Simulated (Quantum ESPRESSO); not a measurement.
# FePt3 (Isoferroplatinum): energy against a fixed spin moment

Aim: the energy of FePt3 (Isoferroplatinum) as a function of the total spin moment of its primitive cell.

Calculated with Quantum ESPRESSO 7.5; PBEsol; plane waves with GBRV 1.5 PBEsol potentials, no spin-orbit coupling.

Most raw output is cut from this account.

**1. The starting structure**

Symmetry: Pm-3m, No. 221, cubic system. The conventional cell has a = 3.864 Å, b = 3.864 Å, c = 3.864 Å, α = 90.00°, β = 90.00°, γ = 90.00°. Fe has 12 Pt at 2.73 Å nearest. Nearest to Pt lie 4 Fe at 2.73 Å and 8 Pt at 2.73 Å. Farther neighbours are not listed.

The cell comes from the Crystallography Open Database.

**2. The free run**

pw.in

```
&CONTROL
  calculation = 'scf'
  prefix = 'pwscf'
  outdir = './tmp'
  pseudo_dir = './pseudo'
  disk_io = 'nowf'
/
&SYSTEM
  ibrav = 0
  nat = 4
  ntyp = 2
  ecutwfc = 40
  ecutrho = 280
  nbnd = 43
  occupations = 'smearing'
  smearing = 'fd'
  degauss = 0.00734986
  nspin = 2
  starting_magnetization(1) = 0.175
  starting_magnetization(2) = 0
/
&ELECTRONS
  conv_thr = 8d-09
  electron_maxstep = 150
  mixing_beta = 0.3
/
ATOMIC_SPECIES
Fe     55.8450 fe_pbesol_v1.5.uspp.F.UPF
Pt    195.0840 pt_pbesol_v1.4.uspp.F.UPF
CELL_PARAMETERS angstrom
   3.8640000000    0.0000000000    0.0000000000
   0.0000000000    3.8640000000    0.0000000000
   0.0000000000    0.0000000000    3.8640000000
ATOMIC_POSITIONS crystal
Fe      0.0000000000    0.0000000000    0.0000000000
Pt      0.0000000000    0.5000000000    0.5000000000
Pt      0.5000000000    0.0000000000    0.5000000000
Pt      0.5000000000    0.5000000000    0.0000000000
K_POINTS automatic
8 8 8 0 0 0
```

The run is started by

```bash
> OMP_NUM_THREADS=1 mpirun -n 2 pw.x -nk 2 -in pw.in > pw.out
```

Elapsed: 64 s, on 2 MPI ranks of Arm Neoverse V1, shared host; peak memory 0.32 GiB.

Spin moment in the atom's sphere by atom:

| atom | spin moment in the atom's sphere (μB) |
| --- | --- |
| Fe1 | 3.25 |
| Pt2 | 0.33 |
| Pt3 | 0.33 |
| Pt4 | 0.33 |

Numbers from this step:

- smearing term TS: 0.1440 eV
- magnetization: 4.194 μB
- absolute magnetization: 4.368 μB
- final state: ferromagnetic

**3. Moment fixed at 0 μB**

The two spin channels are filled to separate Fermi energies, so that the total moment meets the target. Half of the up one less the down one is the slope dE/dM.

Changes to pw.in since step 2:

```diff
@@ -13,3 +13,3 @@
   ecutrho = 280
-  nbnd = 43
+  nbnd = 45
   occupations = 'smearing'
@@ -18,4 +18,5 @@
   nspin = 2
-  starting_magnetization(1) = 0.175
+  starting_magnetization(1) = 0.0088
   starting_magnetization(2) = 0
+  tot_magnetization = 0
 /
```

Elapsed: 81 s, on 2 MPI ranks; peak memory 0.33 GiB.

Numbers from this step:

- magnetization: 0 μB
- absolute magnetization: 0 μB
- half the difference of the two Fermi energies: -0.1 meV
- largest moment: 0 μB

**4. Moment fixed at 0.708 μB**

Changes to pw.in since step 3:

```diff
@@ -18,5 +18,5 @@
   nspin = 2
-  starting_magnetization(1) = 0.0088
+  starting_magnetization(1) = 0.0442
   starting_magnetization(2) = 0
-  tot_magnetization = 0
+  tot_magnetization = 0.708
 /
```

Elapsed: 1.7 min, on 2 MPI ranks; peak memory 0.26 GiB; 3.3 min of CPU time.

Spin moment in the atom's sphere by atom:

| atom | spin moment in the atom's sphere (μB) |
| --- | --- |
| Fe1 | 1.35 |
| Pt2 | -0.20 |
| Pt3 | -0.20 |
| Pt4 | -0.20 |

Numbers from this step:

| Quantity | Value |
| --- | --- |
| magnetization | 0.708 μB |
| absolute magnetization | 2.038 μB |
| half the difference of the two Fermi energies | -244.2 meV |

**5. Moment fixed at 1.416 μB**

Changes to pw.in since step 4:

```diff
@@ -18,5 +18,5 @@
   nspin = 2
-  starting_magnetization(1) = 0.0442
+  starting_magnetization(1) = 0.0885
   starting_magnetization(2) = 0
-  tot_magnetization = 0.708
+  tot_magnetization = 1.416
 /
```

It took 88 s on 2 MPI ranks; peak memory 0.26 GiB.

This step gave:

```
magnetization                                 : 1.416 μB
absolute magnetization                        : 2.965 μB
half the difference of the two Fermi energies : -367.7 meV
largest moment                                : 2.163 μB
```

**6. E(M)**

The runs not shown differ in the target, the start and the number of states alone. The point at 4.19 μB is the free run, entered with slope zero.

The energy over the lowest by total spin moment:

| total spin moment (μB a cell) | energy over the lowest (meV a cell) |
| --- | --- |
| 0.00 | 1023 |
| 0.71 | 926 |
| 1.42 | 704 |
| 2.12 | 430 |
| 2.83 | 187 |
| 3.54 | 43.4 |
| 4.19 | 0 |
| 4.25 | 0.290 |
| 4.95 | 64.5 |
| 5.66 | 306 |

dE/dM against total spin moment:

| total spin moment (μB a cell) | dE/dM (meV/μB) |
| --- | --- |
| 0.00 | -0.0701 |
| 0.71 | -244 |
| 1.42 | -368 |
| 2.12 | -388 |
| 2.83 | -278 |
| 3.54 | -131 |
| 4.19 | 0 |
| 4.25 | 11.0 |
| 4.95 | 183 |
| 5.66 | 538 |

The largest site moment by total spin moment:

| total spin moment (μB a cell) | largest site moment (μB) |
| --- | --- |
| 0.00 | 3.2e-4 |
| 0.71 | 1.35 |
| 1.42 | 2.16 |
| 2.12 | 2.70 |
| 2.83 | 2.98 |
| 3.54 | 3.14 |
| 4.19 | 3.25 |
| 4.25 | 3.26 |
| 4.95 | 3.37 |
| 5.66 | 3.52 |

**7. What came out**

| Quantity | Value |
| --- | --- |
| moment of the free run | 4.19 μB a cell |
| energy at zero total moment | 1023 meV a cell over the lowest |
| ΔE/ΔM² from the lowest point to 4.95 and to 3.54 μB | 112 and 101 meV/μB² |

**Reading.** At zero total moment the site moments vanish, so the 1023 meV a cell is the energy of forming them. The points show one minimum alone. The cell holds one seeded atom, so opposed orders, which may lie lower, cannot form in it. Energies are free energies at an electronic temperature of 1160 K, which lowers moments and differences where the moments are itinerant.

[Logs and program files are shortened in this print: banners, set-up blocks, solver, clock and traceback lines can be left out without a mark of their own.]

[Logs are printed without paths, hosts, clocks, repeated set-up lines and the standing remarks that a program may print on its own settings, such as how far it seeks lower states.]

[Hosts, paths, dates, database ids (printed as entryN), source tags and the programs' standing remarks are cut or masked in the printed files.]

[Where a cell is said to come from a database of computed structures, the database is the Materials Project.]
